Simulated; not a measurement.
# C_Si (−1) in a 54-atom cell of SiC (F-43m)

Wanted: the geometry of C_Si at charge −1 in SiC (F-43m), and the states that it brings. We take a cell of 54 host atoms with 1 Si taken out and 1 C put in.

Program: an electronic-structure code. Level of theory: plane-wave PAW DFT, r2SCAN and PBEsol; relaxation and single points of a defect supercell at fixed charge in a uniform background. Results are calculated unless marked as measured.

This is a report of a sequence of runs, with most program output left out.

## 1. The structure

The cell holds 54 atoms: 26 Si and 28 C. Cell: a = 9.242 Å, b = 9.242 Å, c = 9.242 Å, α = 60.0°, β = 60.0°, γ = 60.0°. It derives from SiC (space group F-43m). Nearest the centre at fractional (0.333, 0.667, 0.667): C35 at 0.00 Å, C18 at 1.89 Å, C30 at 1.89 Å, C36 at 1.89 Å, C34 at 1.89 Å, Si53 at 3.08 Å, Si51 at 3.08 Å, Si47 at 3.08 Å. The cell carries charge −1.

Screening for the image-charge correction: ε∞ = 7.01, ε0 = 10.34, computed on the host (DFPT, PBEsol, on the LDA cell), and a cell off the functional's own equilibrium shifts the ionic part.

The cell's shortest repeat is 9.2 Å.

Spin is on, and the cell's moment is fixed at 1 μB.

## 2. Relaxing the atoms, r2SCAN

Random displacements of about 0.05 Å break the site symmetry at the start, so that the relaxation can reach a distorted minimum if there is one. Forces are taken on a 2×2×2 shifted mesh. The cell holds 1 electron more than the neutral one, with a uniform background that keeps it neutral on the whole. The electron count is odd, so at least one spin is unpaired; this run locks the moment at 1 μB.

File qm1_M1.relax/input.yaml:

```yaml
crystal:
  lattice:
    - [0.0, 6.53484224, 6.53484224]
    - [6.53484224, 0.0, 6.53484224]
    - [6.53484224, 6.53484224, 0.0]
  atoms:
    - { symbol: Si, position: [0.0, 0.0, 0.0] }
    - { symbol: C, position: [0.08333333, 0.08333333, 0.08333333] }
    - { symbol: Si, position: [0.0, 0.0, 0.33333333] }
    - { symbol: C, position: [0.08333333, 0.08333333, 0.41666667] }
    - { symbol: Si, position: [0.0, 0.0, 0.66666667] }
    - { symbol: C, position: [0.08333333, 0.08333333, 0.75] }
    - { symbol: Si, position: [0.0, 0.33333333, 0.0] }
    - { symbol: C, position: [0.08333333, 0.41666667, 0.08333333] }
    - { symbol: Si, position: [0.0, 0.33333333, 0.33333333] }
    - { symbol: C, position: [0.08333333, 0.41666667, 0.41666667] }
    - { symbol: Si, position: [0.0, 0.33333333, 0.66666667] }
    - { symbol: C, position: [0.08333333, 0.41666667, 0.75] }
    - { symbol: Si, position: [0.0, 0.66666667, 0.0] }
    - { symbol: C, position: [0.08333333, 0.75, 0.08333333] }
    - { symbol: Si, position: [0.0, 0.66666667, 0.33333333] }
    - { symbol: C, position: [0.08333333, 0.75, 0.41666667] }
    - { symbol: Si, position: [0.0, 0.66666667, 0.66666667] }
    - { symbol: C, position: [0.08333333, 0.75, 0.75] }
    - { symbol: Si, position: [0.33333333, 0.0, 0.0] }
    - { symbol: C, position: [0.41666667, 0.08333333, 0.08333333] }
    - { symbol: Si, position: [0.33333333, 0.0, 0.33333333] }
    - { symbol: C, position: [0.41666667, 0.08333333, 0.41666667] }
    - { symbol: Si, position: [0.33333333, 0.0, 0.66666667] }
    - { symbol: C, position: [0.41666667, 0.08333333, 0.75] }
    - { symbol: Si, position: [0.33333333, 0.33333333, 0.0] }
    - { symbol: C, position: [0.41666667, 0.41666667, 0.08333333] }
    - { symbol: Si, position: [0.33333333, 0.33333333, 0.33333333] }
    - { symbol: C, position: [0.41666667, 0.41666667, 0.41666667] }
    - { symbol: Si, position: [0.33333333, 0.33333333, 0.66666667] }
    - { symbol: C, position: [0.41666667, 0.41666667, 0.75] }
    - { symbol: Si, position: [0.33333333, 0.66666667, 0.0] }
    - { symbol: C, position: [0.41666667, 0.75, 0.08333333] }
    - { symbol: Si, position: [0.33333333, 0.66666667, 0.33333333] }
    - { symbol: C, position: [0.41666667, 0.75, 0.41666667] }
    - { symbol: C, position: [0.33333333, 0.66666667, 0.66666667] }
    - { symbol: C, position: [0.41666667, 0.75, 0.75] }
    - { symbol: Si, position: [0.66666667, 0.0, 0.0] }
    - { symbol: C, position: [0.75, 0.08333333, 0.08333333] }
    - { symbol: Si, position: [0.66666667, 0.0, 0.33333333] }
    - { symbol: C, position: [0.75, 0.08333333, 0.41666667] }
    - { symbol: Si, position: [0.66666667, 0.0, 0.66666667] }
    - { symbol: C, position: [0.75, 0.08333333, 0.75] }
    - { symbol: Si, position: [0.66666667, 0.33333333, 0.0] }
    - { symbol: C, position: [0.75, 0.41666667, 0.08333333] }
    - { symbol: Si, position: [0.66666667, 0.33333333, 0.33333333] }
    - { symbol: C, position: [0.75, 0.41666667, 0.41666667] }
    - { symbol: Si, position: [0.66666667, 0.33333333, 0.66666667] }
    - { symbol: C, position: [0.75, 0.41666667, 0.75] }
    - { symbol: Si, position: [0.66666667, 0.66666667, 0.0] }
    - { symbol: C, position: [0.75, 0.75, 0.08333333] }
    - { symbol: Si, position: [0.66666667, 0.66666667, 0.33333333] }
    - { symbol: C, position: [0.75, 0.75, 0.41666667] }
    - { symbol: Si, position: [0.66666667, 0.66666667, 0.66666667] }
    - { symbol: C, position: [0.75, 0.75, 0.75] }
  host:
    repeats: [3, 3, 3]
    atoms:
      - { symbol: Si, position: [0.0, 0.0, 0.0] }
      - { symbol: C, position: [0.25, 0.25, 0.25] }
total_charge: -1
basis:
  ecutwfc: 500
  xc_grid: 2
hamiltonian:
  xc: r2scan
kpoints:
  mp_grid: { grid: [2, 2, 2], shift: [0.5, 0.5, 0.5] }
magnetization:
  spin_polarized: true
  initial_magnetization: 1
  spin_locking: { lock_magnetization: hard }
scf:
  occupations: { method: fixed }
  max_iter: 60
output:
  forces: true
  charged_corrections:
    epsilon: 7.01
    static_epsilon: 10.34
    defect_position: [0.333333, 0.666667, 0.666667]
relax:
  f_tol: 0.02
  max_steps: 80
  random_displacement: { amplitude: 0.05, seed: 1925 }
checkpoint:
  write: "../qm1_M1.relax.run"
  compress: false
  write_wavefunctions: true
  write_every: 100000
```

On the command line:

```bash
> dft run input.yaml --threads 4 --pin off --max-ram 7536MiB --backend cpu --events-out ev --progress --plain --runs-dir out
```

It took 5.2 min on 4 threads of Arm Neoverse V1, shared host; peak memory 3.3 GiB.

Relaxation path:

```csv
step,energy less that of the first step (eV),largest force component (eV/Å)
1,0.0000,2.4098
2,-1.8719,1.3739
3,-2.5340,0.1017
4,-2.5379,0.0217
5,-2.5379,0.0143
```

The atoms that moved most (Å, from the sites as typed, ahead of the random displacement, the mean shift of all atoms taken out):

```
atom      dx      dy      dz  length
 C34   0.108   0.108  -0.106   0.186
 C30   0.108  -0.106   0.108   0.186
 C18  -0.106   0.108   0.108   0.185
 C36  -0.107  -0.107  -0.107   0.185
Si13  -0.025   0.014   0.026   0.038
 Si5  -0.025   0.026   0.014   0.038
Si25   0.014  -0.025   0.026   0.038
Si51   0.026   0.014  -0.025   0.038
```

The largest force component ends at 0.0143 eV/Å, within the tolerance of 0.02 eV/Å. The energy fell by 2.54 eV, counted from the randomly displaced start.

Neighbours of C35 at the end:

| atom | distance (Å) |
| --- | --- |
| C34 | 1.701 |
| C18 | 1.701 |
| C30 | 1.701 |
| C36 | 1.702 |
| Si13 | 3.044 |
| Si5 | 3.045 |
| Si25 | 3.045 |
| Si21 | 3.045 |
| Si51 | 3.045 |
| Si47 | 3.045 |
| Si17 | 3.046 |
| Si29 | 3.046 |
| Si33 | 3.046 |
| Si23 | 3.047 |
| Si31 | 3.047 |
| Si53 | 3.047 |

Among the atoms that came to bonding distance: C18–C35 1.70 Å (from 1.89); C30–C35 1.70 Å (from 1.89); C34–C35 1.70 Å (from 1.89).

## 3. Single point

This run also reports how far each state near the gap is spread, and the spin density at the nuclei.

File qm1_M1.point/input.yaml:

```yaml
crystal:
  checkpoint: "../qm1_M1.relax.run"
  host: checkpoint
total_charge: -1
basis:
  ecutwfc: 500
  xc_grid: 2
hamiltonian:
  xc: r2scan
kpoints:
  mp_grid: { grid: [2, 2, 2], shift: [0.5, 0.5, 0.5] }
magnetization:
  spin_polarized: true
  initial_magnetization: 1
  spin_locking: { lock_magnetization: hard }
scf:
  occupations: { method: fixed }
  max_iter: 60
output:
  forces: true
  eigenvalues: true
  charged_corrections:
    epsilon: 7.01
    static_epsilon: 10.34
    defect_position: [0.333333, 0.666667, 0.666667]
  eigenstates: { localisation: true }
  populations: true
  efg: {}
  band_densities: [{ bands: [v1, v1] }, { bands: [c1, c1] }]
  write_density: true
  write_potential: true
  volumetric_format: npy
checkpoint:
  read: "../qm1_M1.relax.run"
  write: "../qm1_M1.point.run"
  compress: false
  write_wavefunctions: false
  write_every: 100000
```

Elapsed: 57 s, on 4 threads; peak memory 2.7 GiB.

States next to the filling edge at the first k-point, on the run's own zero (eigenstates.tsv). The participation number counts the atoms that a state is spread over, of 54; bands count from 0.

```csv
spin,band,energy (eV),occupation,participation,largest share on,share
down,102,8.414,1.00,37.2,C34,0.04
down,103,8.522,1.00,40.2,C34,0.04
down,104,8.622,1.00,39.8,C36,0.05
down,105,8.623,1.00,39.8,C36,0.05
down,106,9.164,1.00,40.2,C36,0.04
down,107,9.165,1.00,40.2,C36,0.04
down,108,12.053,0.00,49.0,C35,0.03
down,109,12.120,0.00,49.8,Si13,0.03
down,110,12.120,0.00,49.8,Si33,0.03
down,111,12.366,0.00,36.3,C35,0.08
down,112,12.883,0.00,50.9,Si19,0.03
up,103,8.504,1.00,40.1,C34,0.04
up,104,8.614,1.00,39.8,C36,0.05
up,105,8.615,1.00,39.8,C36,0.05
up,106,9.155,1.00,40.2,C36,0.04
up,107,9.156,1.00,40.2,C36,0.04
up,108,11.932,1.00,49.2,C35,0.03
up,109,12.023,0.00,49.8,Si13,0.03
up,110,12.023,0.00,49.8,Si33,0.03
up,111,12.269,0.00,36.5,C35,0.08
up,112,12.799,0.00,51.0,Si19,0.03
up,113,12.799,0.00,51.0,Si41,0.03
```

Löwdin populations of the atoms near the centre, and their excess over far atoms of the same element, which can also hold differences between inequivalent host sites (the log counts sites from 0):

| atom | distance from the centre (Å) | electrons | excess |
| --- | --- | --- | --- |
| C35 | 0.00 | 3.910 | -1.114 |
| C34 | 1.70 | 4.738 | -0.286 |
| C36 | 1.70 | 4.740 | -0.284 |
| C30 | 1.70 | 4.738 | -0.286 |
| C18 | 1.70 | 4.738 | -0.286 |
| Si51 | 3.04 | 2.948 | 0.030 |
| Si47 | 3.04 | 2.948 | 0.030 |
| Si53 | 3.04 | 2.947 | 0.029 |

The atoms' spheres hold 0.17 of the 1 μB, none over 0.02 μB.

Isotropic hyperfine couplings from the contact spin densities (Fermi contact term with core polarisation, no dipolar part), the largest:

```
atom  isotope  distance from the centre (Å)  contact spin density (e/Å³)  A (MHz)
 C35      13C                          0.00                        0.293     48.9
 C10      13C                          5.66                        0.226     37.6
 C36      13C                          1.70                        0.177     29.5
 C38      13C                          5.66                        0.174     29.1
 C30      13C                          1.70                        0.153     25.4
 C34      13C                          1.70                        0.153     25.4
 C18      13C                          1.70                        0.152     25.4
 C50      13C                          4.74                        0.149     24.8
 C42      13C                          4.75                        0.149     24.8
 C20      13C                          4.75                        0.149     24.8
```

Spin density in the ac plane at fractional y = 0.667, through the centre, with atoms of Si and C within 0.45 Å of it.

Ten even steps from '_' (-0.03 × 1e-2 e/Å³) to '@' (1.30 × 1e-2 e/Å³), each cell a mean:
```
__..::------==--..__..::::::::--::..__..::::::::--::
..__::------====--..__::::::::----::__..::::::------
..__..::--::::--::..__..::::::::::::..__..::::::::::
..____..::::........____....::::::....____..::::::::
..____............________....::::..________..::::::
..__________..::::..__________..::..__________..::::
____________..==++--..__________..____....________..
____....____::##%%**--..__........____::::::..::..__
____::::....::**@@##++::....::==--....::----------::
..__::--::::..::====--......::====::__::------------
..__..::--::::......____....::----::..__::----------
..____..::--::::..______..::::----::..__..::------::
..______..::--::..______....::----::..____..::::::::
..________..::::..__________..::--::__________..::::
______________....______________....______________..
____............______............____............__
__..::::::::----..__..::::::::--::..__::::::::----::
..__::::----------....::::::::----::__..------------
..__..::--------::..__..::::::::::::____::----------
..____..::------::..____..::::::::..____..::------::
..______..::------..______..::::::....__..::::----::
..________..::----....______....::....____......::::
______________......____________....____..______....
____....::::::..______..........______............__
```
Columns run along a (9.2 Å), rows up along c (9.2 Å). Atoms in or near the plane, at fractional coordinates: Si at (0.00, 0.00), Si at (0.00, 0.33), Si at (0.00, 0.67), Si at (0.33, 0.00), Si at (0.33, 0.34), C at (0.33, 0.67), Si at (0.67, 0.00), Si at (0.66, 0.34), Si at (0.66, 0.67).

Electrostatic potential energy in the ac plane at fractional y = 0.667, through the centre, with atoms of Si and C within 0.45 Å of it. With pseudopotentials it is smooth inside the atoms' cores, unlike the true potential.

Ten even steps from '0' (-54 eV) to '9' (11 eV), each cell a mean:
```
00489984102699973003799962
43589998534799997535799997
87899999987899999888899999
99899999998999999998999999
99778999997789989998799989
78866998897679866788789866
26887884258888841258889741
02699983006999850016999840
01489997203899973004899972
43589999866999997435899997
87899999998999999888899999
99899999997799999998999999
98789988997679988998799989
78878875678778865688789866
26889852137999841148889731
02799962003899850015899830
01589985102699973113899962
43689998644799997545899997
88899999988899999988999999
99899999999999999998999999
98789999998789999998799999
78878876688778876788789866
26889852147889841258889741
02699961004899850015899840
```
Columns run along a (9.2 Å; values clipped at the 3rd and 97th percentile), rows up along c (9.2 Å). Atoms in or near the plane, at fractional coordinates: Si at (0.00, 0.00), Si at (0.00, 0.33), Si at (0.00, 0.67), Si at (0.33, 0.00), Si at (0.33, 0.34), C at (0.33, 0.67), Si at (0.67, 0.00), Si at (0.66, 0.34), Si at (0.66, 0.67).

(Continued in part 2 of 2.)

[Logs are printed without paths, hosts, clocks, repeated set-up lines and the standing remarks that a program may print on its own settings, such as how far it seeks lower states.]

[Hosts, paths, dates, database ids (printed as entryN), source tags and the programs' standing remarks are cut or masked in the printed files.]

[A defect's name tells the site on which it was built; relaxed atoms can leave that site.]

[For some hosts the program warned that the k-mesh of the response run may be too coarse for force constants and the static dielectric constant; such warnings are not shown here.]
